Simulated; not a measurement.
## FeO (Wuestite): exchange against strain, a fit and a prediction

How does one exchange coupling of FeO (Wuestite) follow strain? One row of the series is withheld as a test of the fit.

Program: an electronic-structure code. Level of theory: PBEsol with U = 4.5 eV on Fe d; plane-wave spin-polarised DFT, collinear, PAW, exchange couplings from one run's states; PAW set soft_1. Results are calculated unless marked as measured.

## (1) The structure

The structure is trigonal, space group R-3m (No. 166). Conventional cell: a = 3.038 Å, b = 3.038 Å, c = 7.559 Å, α = 90.00°, β = 90.00°, γ = 120.00°. Nearest to Fe lie 6 O at 2.16 Å. Nearest to O lie 6 Fe at 2.16 Å. Farther neighbours and most contacts between anions are not listed.

As a file:

```cif
data_structure
_symmetry_space_group_name_H-M 'R-3m:H'
_symmetry_Int_Tables_number 166
_cell_length_a 3.0376
_cell_length_b 3.0376
_cell_length_c 7.5587
_cell_angle_alpha 90.000
_cell_angle_beta 90.000
_cell_angle_gamma 120.000
_cell_volume 60.40
loop_
_atom_site_label
_atom_site_type_symbol
_atom_site_symmetry_multiplicity
_atom_site_Wyckoff_symbol
_atom_site_fract_x
_atom_site_fract_y
_atom_site_fract_z
_atom_site_occupancy
Fe1 Fe 3 a 0.00000 0.00000 0.00000 1
O1 O 3 b 0.33333 0.66667 0.16667 1
```

## (2) The reference run

input.yaml reads:

```yaml
crystal:
  lattice:
    - [3.0376418046, 1.7537833136, 5.0391545692]
    - [0.0, 1.7537833136, 5.0391545692]
    - [1.5188209023, -0.8768916567, 5.0391545692]
  atoms:
    - { symbol: Fe, position: [0.0, 0.0, 0.0], spin: 3.4 }
    - { symbol: Fe, position: [0.5, 0.0, 0.0], spin: -3.4 }
    - { symbol: O, position: [0.75, 0.5, 0.5] }
    - { symbol: O, position: [0.25, 0.5, 0.5] }
magnetization:
  spin_polarized: true
kpoints:
  mp_grid: { grid: [6, 12, 12] }
  band_path:
    path:
      - [0.0, 0.0, 0.0]
      - [0.5, 0.5, 0.5]
      - [0.5, 0.186854293, 0.813145707]
      - [0.1262914141, -0.186854293, 0.5]
      - [0.5, 0.0, 0.5]
      - [0.0, 0.0, 0.0]
      - [0.0, -0.3434271465, 0.3434271465]
    npoints: 11
hamiltonian:
  xc: pbesol
  hubbard:
    sites: [{ species: Fe, l: d, u_eff: 4.5, starting_ns: occupation_matrices }]
    projectors: ortho-atomic
  pseudopotentials: { kind: paw, paw: { folder: soft_1 }, xc_functional: pbe }
scf:
  occupations: { method: fermi_dirac, width: 0.05 }
  lower_state_search: "off"
output:
  write_bands: true
  eigenstates:
    nscf_kmesh: { grid: [6, 12, 12] }
    top_band: c44
    exchange_couplings: { magnetic: [{ species: Fe }] }
checkpoint:
  read: ground.run
```

Launch:

```console
dft run input.yaml --threads 4 --pin off --max-ram 8192MiB --backend cpu --events-out ev --progress --plain --runs-dir out
```

Numbers of over 12 decimals in the logs are rounded to 6 here.

Output:

```text
[...]
k-point 1 ↑: bands = [... 18 lower, 10.7598, 11.6957, 11.7430, 12.5046, 15.1774, 16.2600, 16.3192, 17.3965, ... 5 higher]
  k-point 2 ↑: bands = [... 18 lower, 10.4535, 11.9189, 12.0172, 12.4755, 15.9745, 16.3870, 16.4272, 17.2885, ... 5 higher]
  k-point 97 ↓: bands = [... 18 lower, 10.5721, 12.2457, 12.3635, 12.3635, 16.2481, 16.2481, 17.2396, 17.3576, ... 5 higher]
Occupation matrices written to <dir>
[key lines of the parts left out:]
SCF converged after 14 iterations
Magnetization: 0.0000 μB (22.0000 up, 22.0000 down)
Free energy (F): -10014.993043 eV
Fermi energy:    13.812651 eV
```

The job ended after 4.5 min (4 threads of Intel Xeon 6975P-C (Granite Rapids), shared host; peak memory 1.6 GiB; 18 min of CPU time).

The state is antiferromagnetic, the couplings are taken by the formula for constrained moments, and E = −Σ J_ij e_i·e_j over ordered pairs of unit vectors. The series follows the Fe–Fe pairs at 4.32 Å that are the strongest in this run. The other runs scale the cell and the atoms with it by 1 + ε, without relaxing, and converge the same order anew.

## (3) The series

| strain ε (%) | J (meV) | mean-field temperature (K) | largest moment (μB) | cheapest rotation on the mesh | gap |
| --- | --- | --- | --- | --- | --- |
| -4 | -6.735 | 363 | 3.33 | not negative | open |
| -2 | -5.525 | 297 | 3.38 | not negative | open |
| -1 | ? | ? | ? | ? | ? |
| 0 | -4.411 | 232 | 3.43 | not negative | open |
| +2 | -3.543 | 186 | 3.47 | not negative | open |
| +4 | -2.816 | 147 | 3.50 | not negative | open |

The cheapest rotation is the lowest energy of a small turn of the moments; a negative one marks a state that is not the lowest by its couplings. Wanted: J at strain ε = -1 %.

## (4) The fit

J is a net of several terms, and no law is assured; as a first guess try a power of the distance, |J| ∝ d^(−n), a straight line of ln|J| against ln(1 + ε): ln|J| = a + b ln(1 + ε), with n = −b.

| x = ln(1 + ε) | y = ln\|J\| | x − x̄ | y − ȳ | fit |
| --- | --- | --- | --- | --- |
| -0.04082 | 1.907 | -0.0404 | 0.427 | 1.922 |
| -0.02020 | 1.709 | -0.0198 | 0.229 | 1.697 |
| 0 | 1.484 | 4.0e-4 | 0.00390 | 1.476 |
| 0.01980 | 1.265 | 0.0202 | -0.215 | 1.259 |
| 0.03922 | 1.035 | 0.0396 | -0.445 | 1.047 |

With x̄ = -4.00e-4 and ȳ = 1.480, least squares gives b = Σ(x − x̄)(y − ȳ)/Σ(x − x̄)² = -10.93 and a = ȳ − b x̄ = 1.476. At x = -0.01005 the line gives y = 1.586, so J = -4.88 meV.

## (5) What came out

| Item | Value |
| --- | --- |
| J predicted by the fit | -4.88 meV |
| J of the withheld run | -4.99 meV |
| mean-field temperature of the withheld run | 266 K |
| largest moment of the withheld run | 3.40 μB |
| its cheapest rotation and gap | not negative, open |

In words: The fit predicts -4.88 meV, and the withheld run gave -4.99 meV: a miss of 2.1 %. The line holds the rows used within 2 % of J.

Caveats: Computed site moments are counted inside spheres whose size follows the cell. Atoms were strained with the cell and not relaxed. Temperatures are mean-field values for classical spins, which lie above the model's own transition. Against total energies, these couplings put the other orders at 5.8 meV («antiferro q=(0,0,1/2) +−», self-consistent 3.9), 42 meV («ferro +», self-consistent 48) and 62 meV («antiferro q=(0,1/2,1/2) +−», self-consistent 60) a magnetic atom above «antiferro q=(1/2,1/2,1/2) +−» (free energies at a smearing of 0.05 eV; pairs out to 9.6 Å, the last 1 Å of which moves the sums by up to 0.072 meV; q in fractions of the reciprocal vectors of the smallest cell). The cell is a database entry; whether it is the phase that this substance takes at low temperature was not checked, so the results belong to this structure alone. The program's own search for lower states was off in the run that this rests on.

[Logs and program files are shortened in this print: banners, set-up blocks, solver, clock and traceback lines can be left out without a mark of their own.]

[Logs are printed without paths, hosts, clocks, repeated set-up lines and the standing remarks that a program may print on its own settings, such as how far it seeks lower states.]

[Hosts, paths, dates, database ids (printed as entryN), source tags and the programs' standing remarks are cut or masked in the printed files.]

[Where a cell is said to come from a database of computed structures, the database is the Materials Project.]
